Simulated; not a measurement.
**Optical response of a layer of TiTe2**

Wanted: the polarisability per area and the absorbance of a TiTe2 sheet.

Program: an electronic-structure code. Level of theory: DFT, PBE, plane-wave PAW, default files, scalar-relativistic, independent-particle optical response without local fields. Results are calculated unless marked as measured.

### Step 1. The structure

The cell holds 3 atoms: 2 Te and 1 Ti. Its edges and angles: a = 3.777 Å, b = 3.777 Å, c = 30.631 Å, α = 90.0°, β = 90.0°, γ = 60.0°. It derives from TiTe2. One layer cut from layered TiTe2. Vacuum lies along c. The height across the vacuum is the one that the program set for its solve, not the one typed.

### Step 2. Relaxation

The structure was built or cut out here, so it is relaxed before any spectrum is computed.

This step: DFT, PBE, plane-wave PAW, default files, scalar-relativistic, relaxation.

Contents of input.yaml:

```yaml
crystal:
  lattice:
    - [3.777, 0.0, 0.0]
    - [1.8885, 3.27097795, 0.0]
    - [0.0, 0.0, 19.4153488]
  atoms:
    - { symbol: Te, position: [0.0, 0.0, 0.58795487] }
    - { symbol: Te, position: [0.66666667, 0.66666667, 0.41204513] }
    - { symbol: Ti, position: [0.33333333, 0.33333333, 0.5] }
  periodic: [true, true, false]
kpoints:
  mp_grid: { grid: [8, 8, 1] }
scf:
  occupations: { method: fermi_dirac, width: 0.05 }
hamiltonian:
  xc: pbe
  pseudopotentials: { kind: paw }
output:
  forces: true
  stress: true
relax:
  f_tol: 0.02
  max_steps: 50
  cell: {}
```

Started as:

```sh
> dft run input.yaml --threads 4 --pin off --max-ram 8192MiB --backend cpu --events-out ev --progress --plain --runs-dir out
```

Numbers of over 12 decimals in the logs are rounded to 6 here.

The program printed:

```text
Warning: crystal.periodic: the lattice vector that does not repeat stood 0.000° off the slab's normal, 19.415 Å along it as the deck builds it. The run solves the slab on a vector along the normal, 30.631 Å long, with every atom where it was (on the deck's vector they left 16.00 Å outside them, and the widest stretch free of ions among them is 1.71 Å). A fractional position that the run reports is one of the run's ce [...]
crystal.periodic: the lattice vector that does not repeat stood 0.000° off the slab's normal, 19.415 Å along it as the deck builds it. The run solves the slab on a vector along the normal, 30.631 Å long, with every atom where it was (on the deck's vector they left 16.00 Å outside them, and the widest stretch free of ions among them is 1.71 Å). A fractional position that the run reports is one of the run's cell, which [...]
Engine: dft, x86_64-unknown-linux-gnu
Pseudopotentials: kind: paw
Pseudopotential: Te, paw, valence charge 16, recommended cutoff 420 eV (normal), Te.paw
Pseudopotential: Ti, paw, valence charge 12, recommended cutoff 420 eV (normal), Ti.paw
Functional definition: PBE
  parameter kappa = 0.804
  parameter beta = 0.066725
  exchange = pbe_x(kappa = kappa, mu = beta*pi^2/3)
  correlation = pbe_c(beta = beta)
Crystal: 3 atoms, lattice volume = 378.426 Å³
Basis set: ecut = 420 eV, 7375 PW (Γ), exchange–correlation on 54×54×432 points (8 copies of the dense FFT grid, shifted against one another)
Bands: 27, of which v1, the nominal top of the filled ones, is band 22 counted from 1 (21 counted from 0)
Symmetry: 12 space group operations
Space group: P-3m1 (ITA 164), of the structure as read, at distance tolerance 7.2e-5 Å
k-points: 10 of 64
Non-local potential: Te, projectors of the file, l = 0: 2, l = 1: 2, l = 2: 2, l = 3: 2
Non-local potential: Ti, projectors of the file, l = 0: 3, l = 1: 2, l = 2: 3, l = 3: 1
PAW form: soft (Blöchl's): semilocal exchange-correlation on the pseudo side does not see the compensation charge
PAW one-centre angular grid: Te, 590 points (default); XC on 64 Gauss nodes
PAW one-centre angular grid: Ti, 590 points (default); XC on 64 Gauss nodes
Initial density: superposition of atomic densities (neutral atoms: chi_scale 0, normalization atom), corrected by the library's trained network
Initial wavefunctions: pseudopotential atomic-orbital guess
Functional: x = pbe(κ = 0.804, μ = 0.219515), c = pbe(β = 0.066725)
SCF iter   1: F=—  HF=-16461.657160 eV  |F-HF|=—  |Δ(HF+E_count)|=         —  Δρ=2.15e-3  dr2=4.02e-2  ethr=1.77e-3  ⟨swp⟩=13.2  Hψ=1743  notcnv=0
preconditioner: auto → LDOS  [metal: Δε(μ)=0.033 eV  Ē_g=6.163 eV  σ=0.050 eV  W_gap=0.16  n_scr=18 (ndim 8)  ℏωp=7.6 eV  f_vac=0.754  D(μ)=2.24/eV (n_scr^D=10)  β→1.0]
SCF iter   2: F=—  HF=-16461.654157 eV  |F-HF|=—  |Δ(HF+E_count)|=   3.00e-3  Δρ=1.21e-3  dr2=1.37e-2  ethr=9.13e-5  ⟨swp⟩=3.5  Hψ=634  notcnv=0
SCF iter   3: F=—  HF=-16461.653319 eV  |F-HF|=—  |Δ(HF+E_count)|=   8.38e-4  Δρ=2.69e-4  dr2=6.94e-4  ethr=3.11e-5  ⟨swp⟩=2.3  Hψ=384  notcnv=0
SCF iter   4: F=—  HF=-16461.653346 eV  |F-HF|=—  |Δ(HF+E_count)|=   2.78e-5  Δρ=1.24e-4  dr2=1.14e-4  ethr=1.58e-6  ⟨swp⟩=4.0  Hψ=589  notcnv=0
SCF iter   5: F=—  HF=-16461.653313 eV  |F-HF|=—  |Δ(HF+E_count)|=   3.31e-5  Δρ=3.23e-5  dr2=4.95e-6  ethr=2.60e-7  ⟨swp⟩=3.1  Hψ=534  notcnv=0
SCF iter   6: F=—  HF=-16461.653397 eV  |F-HF|=—  |Δ(HF+E_count)|=   8.37e-5  Δρ=1.84e-5  dr2=1.06e-6  ethr=1.13e-8  ⟨swp⟩=3.0  Hψ=595  notcnv=0
SCF iter   7: F=-16461.653397 eV  HF=-16461.653396 eV  |F-HF|=1.47e-7  |Δ(HF+E_count)|=   6.15e-7  Δρ=2.71e-6  dr2=2.03e-8  ethr=2.27e-10  ⟨swp⟩=5.8  Hψ=1467  notcnv=0
SCF 1 converged in 7 iterations: F = -16461.653397 eV  dr2 = 2.03e-8
  greatest PAW one-centre occupation: 0.999 electrons in one spin orbital (limit 2), on the Ti atom at site 2 (counted from 0), in its partial waves of l = 0
relax step   1: F+E_penalty+E_count = -16461.65339651 eV  Δ(F+E_penalty+E_count) = +0.000e0 eV  max|allowed force component| = 2.144e-1 eV/Å  Δτ_max = 0.0000 Å  P = +0.135 N/m  Ω = 378.426 Å³  fix = [c, alpha, beta]  reactions: c +0.000 N/m  (7 SCF iters, dr2 threshold 1.00e-7 eV, accepted)
Crystal: 3 atoms, lattice volume = 374.103 Å³
Basis set: ecut = 420 eV, 7339 PW (Γ), exchange–correlation on 54×54×432 points (8 copies of the dense FFT grid, shifted against one another)
Initial density: handed on by an earlier stage of this run
Initial wavefunctions: those handed on with the density
iter 1 solved again at ethr=6.04e-5 eV; its pass at ethr=3.10e-3 eV (dr2=2.66e-2 eV) is discarded
SCF iter   1: F=—  HF=-16461.650554 eV  |F-HF|=—  |Δ(HF+E_count)|=         —  Δρ=1.88e-3  dr2=2.24e-2  ethr=6.04e-5  ⟨swp⟩=2.0  Hψ=1838  notcnv=0
preconditioner: auto → LDOS  [insulator: Δε(μ)=0.118 eV  Ē_g=6.057 eV  σ=0.050 eV  W_gap=0.51  n_scr=18 (ndim 8)  ℏωp=7.7 eV  f_vac=0.747  D(μ)=1.57/eV (n_scr^D=8)  ε∞_Penn≈2.6  β→1.0]
SCF iter   2: F=—  HF=-16461.650029 eV  |F-HF|=—  |Δ(HF+E_count)|=   5.25e-4  Δρ=1.37e-3  dr2=1.86e-2  ethr=5.08e-5  ⟨swp⟩=2.2  Hψ=400  notcnv=0
SCF iter   3: F=—  HF=-16461.648762 eV  |F-HF|=—  |Δ(HF+E_count)|=   1.27e-3  Δρ=3.71e-4  dr2=1.76e-3  ethr=4.23e-5  ⟨swp⟩=3.0  Hψ=439  notcnv=0
SCF iter   4: F=—  HF=-16461.648605 eV  |F-HF|=—  |Δ(HF+E_count)|=   1.57e-4  Δρ=1.14e-4  dr2=7.06e-5  ethr=4.01e-6  ⟨swp⟩=2.7  Hψ=380  notcnv=0
SCF iter   5: F=—  HF=-16461.648640 eV  |F-HF|=—  |Δ(HF+E_count)|=   3.47e-5  Δρ=2.19e-5  dr2=1.65e-6  ethr=1.60e-7  ⟨swp⟩=3.0  Hψ=574  notcnv=0
SCF iter   6: F=-16461.648644 eV  HF=-16461.648643 eV  |F-HF|=7.64e-7  |Δ(HF+E_count)|=   3.07e-6  Δρ=8.03e-6  dr2=1.49e-7  ethr=6.82e-10  ⟨swp⟩=7.6  Hψ=1286  notcnv=0
SCF 2 converged in 6 iterations: F = -16461.648644 eV  dr2 = 1.49e-7
relax step   2: F+E_penalty+E_count = -16461.64864391 eV  Δ(F+E_penalty+E_count) = +4.753e-3 eV  max|allowed force component| = 3.203e-1 eV/Å  Δτ_max = 0.0770 Å  P = -0.838 N/m  Ω = 374.103 Å³  energy of the carried Pulay correction = +1.352e-4 eV  fix = [c, alpha, beta]  (6 SCF iters, dr2 threshold 3.00e-7 eV, rejected (line search))
Crystal: 3 atoms, lattice volume = 374.688 Å³
Basis set: ecut = 420 eV, 7351 PW (Γ), exchange–correlation on 54×54×432 points (8 copies of the dense FFT grid, shifted against one another)
iter 1 solved again at ethr=2.52e-5 eV; its pass at ethr=3.10e-3 eV (dr2=1.11e-2 eV) is discarded
SCF iter   1: F=—  HF=-16461.662392 eV  |F-HF|=—  |Δ(HF+E_count)|=         —  Δρ=1.20e-3  dr2=1.18e-2  ethr=2.52e-5  ⟨swp⟩=2.4  Hψ=1612  notcnv=0
preconditioner: auto → LDOS  [metal: Δε(μ)=0.070 eV  Ē_g=6.065 eV  σ=0.050 eV  W_gap=0.33  n_scr=18 (ndim 8)  ℏωp=7.7 eV  f_vac=0.751  D(μ)=1.94/eV (n_scr^D=8)  β→1.0]
SCF iter   2: F=—  HF=-16461.661627 eV  |F-HF|=—  |Δ(HF+E_count)|=   7.65e-4  Δρ=7.45e-4  dr2=5.67e-3  ethr=2.52e-5  ⟨swp⟩=3.0  Hψ=407  notcnv=0
SCF iter   3: F=—  HF=-16461.661288 eV  |F-HF|=—  |Δ(HF+E_count)|=   3.39e-4  Δρ=1.51e-4  dr2=3.10e-4  ethr=1.29e-5  ⟨swp⟩=2.5  Hψ=383  notcnv=0
SCF iter   4: F=—  HF=-16461.661259 eV  |F-HF|=—  |Δ(HF+E_count)|=   2.87e-5  Δρ=6.12e-5  dr2=3.15e-5  ethr=7.04e-7  ⟨swp⟩=3.4  Hψ=482  notcnv=0
SCF iter   5: F=—  HF=-16461.661261 eV  |F-HF|=—  |Δ(HF+E_count)|=   1.27e-6  Δρ=1.38e-5  dr2=1.70e-6  ethr=7.15e-8  ⟨swp⟩=3.2  Hψ=543  notcnv=0
SCF iter   6: F=—  HF=-16461.661317 eV  |F-HF|=—  |Δ(HF+E_count)|=   5.64e-5  Δρ=4.45e-6  dr2=1.02e-7  ethr=3.86e-9  ⟨swp⟩=3.2  Hψ=453  notcnv=0
SCF iter   7: F=—  HF=-16461.661317 eV  |F-HF|=—  |Δ(HF+E_count)|=   7.50e-8  Δρ=8.92e-7  dr2=4.38e-9  ethr=2.32e-10  ⟨swp⟩=3.4  Hψ=579  notcnv=0
SCF iter   8: F=—  HF=-16461.661317 eV  |F-HF|=—  |Δ(HF+E_count)|=   8.72e-9  Δρ=2.00e-7  dr2=1.25e-10  ethr=9.95e-12  ⟨swp⟩=3.1  Hψ=555  notcnv=0
SCF iter   9: F=-16461.661317 eV  HF=-16461.661317 eV  |F-HF|=8.00e-10  |Δ(HF+E_count)|=   2.73e-9  Δρ=4.37e-8  dr2=4.54e-12  ethr=1.00e-12  ⟨swp⟩=10.5  Hψ=1714  notcnv=0
SCF 3 converged in 9 iterations: F = -16461.661317 eV  dr2 = 4.54e-12
relax step   3: F+E_penalty+E_count = -16461.66131713 eV  Δ(F+E_penalty+E_count) = -7.921e-3 eV  max|allowed force component| = 8.356e-3 eV/Å  Δτ_max = 0.0367 Å  P = -0.184 N/m  Ω = 374.688 Å³  energy of the carried Pulay correction = +1.169e-4 eV  fix = [c, alpha, beta]  reactions: c -0.000 N/m  (9 SCF iters, accepted)
[...]
relax step   4: F+E_penalty+E_count = -16461.66170984 eV  Δ(F+E_penalty+E_count) = -3.927e-4 eV  max|allowed force component| = 1.144e-2 eV/Å  Δτ_max = 0.0040 Å  P = -0.090 N/m  Ω = 373.174 Å³  energy of the carried Pulay correction = +1.645e-4 eV  fix = [c, alpha, beta]  reactions: c -0.000 N/m  (6 SCF iters, dr2 threshold 4.71e-8 eV, accepted)
[...]
relax step   5: F+E_penalty+E_count = -16461.66181456 eV  Δ(F+E_penalty+E_count) = -1.047e-4 eV  max|allowed force component| = 1.079e-3 eV/Å  Δτ_max = 0.0010 Å  P = -0.001 N/m  Ω = 372.236 Å³  energy of the carried Pulay correction = +1.941e-4 eV  fix = [c, alpha, beta]  reactions: c -0.000 N/m  (6 SCF iters, dr2 threshold 1.13e-8 eV, accepted)
Initial wavefunctions: pseudopotential atomic-orbital guess (no wavefunctions were taken with the density)
iter 1 solved again at ethr=4.39e-7 eV; its pass at ethr=3.10e-3 eV (dr2=1.93e-4 eV) is discarded
SCF iter   1: F=—  HF=-16461.661551 eV  |F-HF|=—  |Δ(HF+E_count)|=         —  Δρ=7.24e-6  dr2=3.01e-8  ethr=4.39e-7  ⟨swp⟩=5.7  Hψ=2730  notcnv=0
eigensolver tolerance schedule: the retry pair's looser diagonalisation over-reported the residual by 6425.50 of it (diagonalisation noise at 10.20 of the residual, at the tolerance the schedule requests for it); recorded, not acted on — ethr = c·dr2/N_el stays at c = 1.0e-1
preconditioner: auto → LDOS  [metal: Δε(μ)=0.088 eV  Ē_g=6.113 eV  σ=0.050 eV  W_gap=0.40  n_scr=18 (ndim 8)  ℏωp=7.7 eV  f_vac=0.751  D(μ)=1.80/eV (n_scr^D=8)  β→1.0]
SCF iter   2: F=—  HF=-16461.661618 eV  |F-HF|=—  |Δ(HF+E_count)|=   6.73e-5  Δρ=2.15e-6  dr2=1.79e-8  ethr=6.84e-11  ⟨swp⟩=5.2  Hψ=851  notcnv=0
SCF iter   3: F=—  HF=-16461.661618 eV  |F-HF|=—  |Δ(HF+E_count)|=   7.19e-9  Δρ=5.71e-7  dr2=3.32e-9  ethr=4.07e-11  ⟨swp⟩=3.0  Hψ=516  notcnv=0
SCF iter   4: F=—  HF=-16461.661618 eV  |F-HF|=—  |Δ(HF+E_count)|=  4.07e-10  Δρ=2.39e-7  dr2=3.24e-10  ethr=7.54e-12  ⟨swp⟩=4.0  Hψ=616  notcnv=0
SCF iter   5: F=-16461.661618 eV  HF=-16461.661618 eV  |F-HF|=8.33e-10  |Δ(HF+E_count)|=   2.02e-9  Δρ=4.23e-8  dr2=9.86e-12  ethr=1.00e-12  ⟨swp⟩=8.3  Hψ=1869  notcnv=0
SCF 6 converged in 5 iterations: F = -16461.661618 eV  dr2 = 9.86e-12
relax step   6: F+E_penalty+E_count = -16461.66161828 eV  Δ(F+E_penalty+E_count) = +1.963e-4 eV  max|allowed force component| = 1.039e-3 eV/Å  Δτ_max = 0.0000 Å  P = -0.000 N/m  Ω = 372.236 Å³  fix = [c, alpha, beta]  reactions: c -0.000 N/m  stress off target by 4.59e-4 N/m on what of the cell is left free  SCF on the basis re-selected at this cell (its energy is not comparable with the rows above)  (5 SCF iters)
basis re-selected at this cell: Δ(F+E_penalty+E_count) = +1.963e-4 eV, ΔP = +0.000 N/m vs the last step (what re-selecting the basis moved, of the pressure what is left beyond the Pulay correction that the steps carried, after the strain that the cell walked since its last selection, with what the two solves' SCF thresholds leave and, on support functions, any second-order correction that the steps lacked; it is no m [...]
SCF converged after 5 iterations
Free energy (F): -16461.661618 eV
Harris-Foulkes:  -16461.661618 eV  (|F-HF|=8.33e-10)
Internal energy: -16461.647765 eV  (E = F + TS)
E sigma→0 (E₀):  -16461.654692 eV
Entropy (-TS):   -0.013853 eV (-4.618 meV/atom)
Fermi energy:    -4.874069 eV
--- Per-component energies (eV) ---
  E_band       = -1328.582798
  E_kinetic    = 632.100665
  E_local      = -87568.907162  (includes V_loc(G=0)·N_el)
  E_nonlocal   = -612.130477
  E_hartree    = 43740.664377
  E_xc         = -345.938564
  E_vxc        = -330.036317  (∫ρ·V_xc dr)
  E_paw        = -10372.409385  (= ΣΔE_a)
  E_vpaw       = -930.938538  (= ΣTr[D̂ρ^β])
  E_aug_tail   = -0.000226  (compensation charges beyond the density's cutoff)
  E_ewald      = 38064.973007
  E_smearing   = -0.013853  (= −TS)
  E_closure    = 0.000000  (closes the sum)
  Σ components = -16461.661618   (vs F -16461.661618, Δ=0.00e0)
--- Forces (eV/Å), atoms counted from 1 ---
  atom   1  Te     0.00000000     0.00000000    -0.00103875
  atom   2  Te     0.00000000    -0.00000000     0.00103875
  atom   3  Ti     0.00000000     0.00000000     0.00000000
  max |Σ_I F_I| component: 2.31e-18 eV/Å
--- 2D stress c σ (N/m, compression-positive) ---
       -0.000459      -0.000000       0.000000
       -0.000000      -0.000459       0.000000
        0.000000       0.000000      -0.000000
  P = ½ c Tr σ = -0.0005 N/m
--- Relaxed structure (5 steps of the walk, 4 accepted, 1 SCFs on fresh bases) ---
  F+E_penalty+E_count = -16461.66161828 eV   max|allowed force component| = 1.039e-3 eV/Å   (the final SCF, on the basis selected at the relaxed cell)
  cell:  # Å, volume = 372.2356 Å³
    - [3.745978, 0, 0]
    - [1.872989, 3.244112, 0]
    - [0, 0, 30.630698]
  atoms:
    - { symbol: Te, position: [0, 0, 0.374035] }
    - { symbol: Te, position: [0.666667, 0.666667, 0.259818] }
    - { symbol: Ti, position: [0.333333, 0.333333, 0.316926] }
```

The job ended after 10 s (4 threads of Intel Xeon Platinum 8375C at 2.90GHz (Ice Lake), shared host; peak memory 0.8 GiB).

With the open boundary the program solves in a cell lengthened to 30.6 Å along the normal; volumes below are of that cell.

Step by step:

| step | energy less that of the first step (eV) | largest force component (eV/Å) | volume (Å³) |
| --- | --- | --- | --- |
| 1 | 0.0000 | 0.2144 | 378.43 |
| 2 | 0.0048 | 0.3203 | 374.10 |
| 3 | -0.0079 | 0.0084 | 374.69 |
| 4 | -0.0083 | 0.0114 | 373.17 |
| 5 | -0.0084 | 0.0011 | 372.24 |
| 6* | -0.0082 | 0.0010 | 372.24 |

Relaxation steps marked * repeat the geometry before them on a plane-wave basis chosen anew for their cell, so energy and pressure can jump there. Relaxation step 2 was tried and not accepted.

The run keeps the 12 symmetry operations that it works with, so distortions that break them were not tested.

```csv
cell as run,before,after,change
a (Å),3.777,3.746,-0.8 %
b (Å),3.777,3.746,-0.8 %
```

The atoms that moved most (Å, along periodic axes as changes of fractional coordinates times the final cell, across vacuum about the mean position):

| atom | dx | dy | dz | length |
| --- | --- | --- | --- | --- |
| Te2 | 0.000 | 0.000 | -0.042 | 0.042 |
| Te1 | 0.000 | 0.000 | 0.042 | 0.042 |

Final coordinates:

```xyz
3
Lattice="3.7460 0.0000 0.0000 1.8730 3.2441 0.0000 0.0000 0.0000 30.6307" Properties=species:S:1:pos:R:3
Te    0.0000    0.0000   11.4569
Te    3.7460    2.1627    7.9584
Ti    1.8730    1.0814    9.7077
```

The relaxation ends with a largest force component of 0.0010 eV/Å.

### Step 3. Ground state and bands

First the ground state: is it a metal or has it a gap?

This step: DFT, PBE, plane-wave PAW, default files, scalar-relativistic, ground state.

The cell differs from the one that the last finished run ended in (c 30.631 → 18.500 Å).

Contents of input.yaml:

```yaml
crystal:
  lattice:
    - [3.7459778914, 0.0, 0.0]
    - [1.8729889457, 3.244112016, 0.0]
    - [0.0, 0.0, 18.5]
  atoms:
    - { symbol: Te, position: [0.0, 0.0, 0.5945551672] }
    - { symbol: Te, position: [0.6666666667, 0.6666666667, 0.4054448328] }
    - { symbol: Ti, position: [0.3333333333, 0.3333333333, 0.5] }
kpoints:
  mp_grid: { grid: [8, 8, 1] }
  band_path:
    path:
      - [0.0, 0.0, 0.0]
      - [0.0, -0.5, 0.0]
      - [0.33333333, -0.33333333, 0.0]
      - [0.0, 0.0, 0.0]
    npoints: 20
scf:
  occupations: { method: fermi_dirac, width: 0.05 }
  n_extra_bands: 7
hamiltonian:
  xc: pbe
  pseudopotentials: { kind: paw }
output:
  forces: true
  stress: true
  populations: true
  write_bands: true
```

The program printed:

```text
[...]
Crystal: 3 atoms, lattice volume = 224.819 Å³
Basis set: ecut = 420 eV, 4393 PW (Γ), exchange–correlation on 54×54×250 points (8 copies of the dense FFT grid, shifted against one another)
Bands: 29, of which v1, the nominal top of the filled ones, is band 22 counted from 1 (21 counted from 0)
Symmetry: 12 space group operations
[...]
k-points: 10 of 64
[...]
SCF iter   1: F=—  HF=-16461.663033 eV  |F-HF|=—  |Δ(HF+E_count)|=         —  Δρ=2.58e-3  dr2=3.98e-2  ethr=1.77e-3  ⟨swp⟩=9.2  Hψ=1534  notcnv=0
[...]
SCF iter   7: F=-16461.661614 eV  HF=-16461.661614 eV  |F-HF|=4.34e-8  |Δ(HF+E_count)|=   4.50e-8  Δρ=2.73e-6  dr2=2.82e-8  ethr=2.27e-10  ⟨swp⟩=11.5  Hψ=1408  notcnv=0
SCF 1 converged in 7 iterations: F = -16461.661614 eV  dr2 = 2.82e-8
[...]
NSCF: frozen V_eff on 61 k-points
SCF converged after 7 iterations
Free energy (F): -16461.661614 eV
[...]
Internal energy: -16461.647761 eV  (E = F + TS)
E sigma→0 (E₀):  -16461.654687 eV
Entropy (-TS):   -0.013853 eV (-4.618 meV/atom)
Fermi energy:    0.503427 eV
[...]
--- Forces (eV/Å), atoms counted from 1 ---
  atom   1  Te    -0.00000000    -0.00000000    -0.00107056
  atom   2  Te    -0.00000000     0.00000000     0.00107056
  atom   3  Ti     0.00000000     0.00000000     0.00000000
  max |Σ_I F_I| component: 1.01e-18 eV/Å
--- Stress (GPa, compression-positive) ---
       -0.000346      -0.000000      -0.000000
       -0.000000      -0.000346      -0.000000
       -0.000000      -0.000000      -0.002683
  P = ⅓ Tr σ = -0.0011 GPa (-0.011 kbar)
--- Band table (eV; the first three rows and the last of 10) ---
  k-point 0: bands = [... 18 lower, -0.9024, -0.9024, 0.9718, 0.9718, 1.0244, 1.7039, 1.7039, 3.8980, ... 3 higher]
  k-point 1: bands = [... 18 lower, -0.8841, -0.4647, 0.0010, 0.5627, 0.9483, 1.7285, 1.9421, 3.1044, ... 3 higher]
  k-point 2: bands = [... 18 lower, -1.8094, -0.9203, -0.5175, 0.0980, 0.7014, 1.8471, 1.9651, 2.7615, ... 3 higher]
  k-point 9: bands = [... 18 lower, -2.5718, -1.9989, -1.4255, -1.3849, 1.4370, 1.8187, 1.8231, 2.7237, ... 3 higher]
--- Löwdin populations: 3 sites ---
  site symbol       q [e]
     0     Te     16.1737
     1     Te     16.1737
     2     Ti     11.4571
  spilling = 0.004444 (of n_electrons = 44.000000)
```

Run time: 2.5 s. Hardware: 4 threads; peak memory 0.65 GiB; 9.1 s of CPU time.

Numbers from this step:

| Property | Result |
| --- | --- |
| free energy | -16461.6616 eV |
| Fermi energy | 0.5034 eV |
| electrons | 44 |
| symmetry operations | 12 |
| gap on the path | 0 eV |

There are states at the Fermi level within the smearing, so the occupations stay smeared and the carriers get a Drude term.

Electronic bands along the path, in eV, zero at the Fermi level; # counts the bands kept:

| point | #5 | #6 | #7 | #8 | #9 | #10 | #11 | #12 |
| --- | --- | --- | --- | --- | --- | --- | --- | --- |
| Γ | -1.41 | -1.41 | 0.47 | 0.47 | 0.52 | 1.20 | 1.20 | 3.40 |
| halfway | -2.31 | -1.42 | -1.02 | -0.41 | 0.20 | 1.34 | 1.46 | 2.26 |
| M | -2.27 | -1.75 | -1.70 | -0.59 | -0.10 | 1.24 | 1.57 | 3.01 |
| halfway | -2.39 | -2.15 | -1.87 | -1.80 | 0.64 | 1.30 | 1.45 | 2.31 |
| K | -3.58 | -2.68 | -1.91 | -1.91 | 1.12 | 1.24 | 1.24 | 2.46 |
| halfway | -2.58 | -1.59 | -1.45 | -0.90 | 0.59 | 1.14 | 1.50 | 2.18 |
| Γ | -1.41 | -1.41 | 0.47 | 0.47 | 0.52 | 1.20 | 1.20 | 3.40 |

[end of part 1 of 2]

[Logs are printed without paths, hosts, clocks, repeated set-up lines and the standing remarks that a program may print on its own settings, such as how far it seeks lower states.]

[Hosts, paths, dates, database ids (printed as entryN), source tags and the programs' standing remarks are cut or masked in the printed files.]
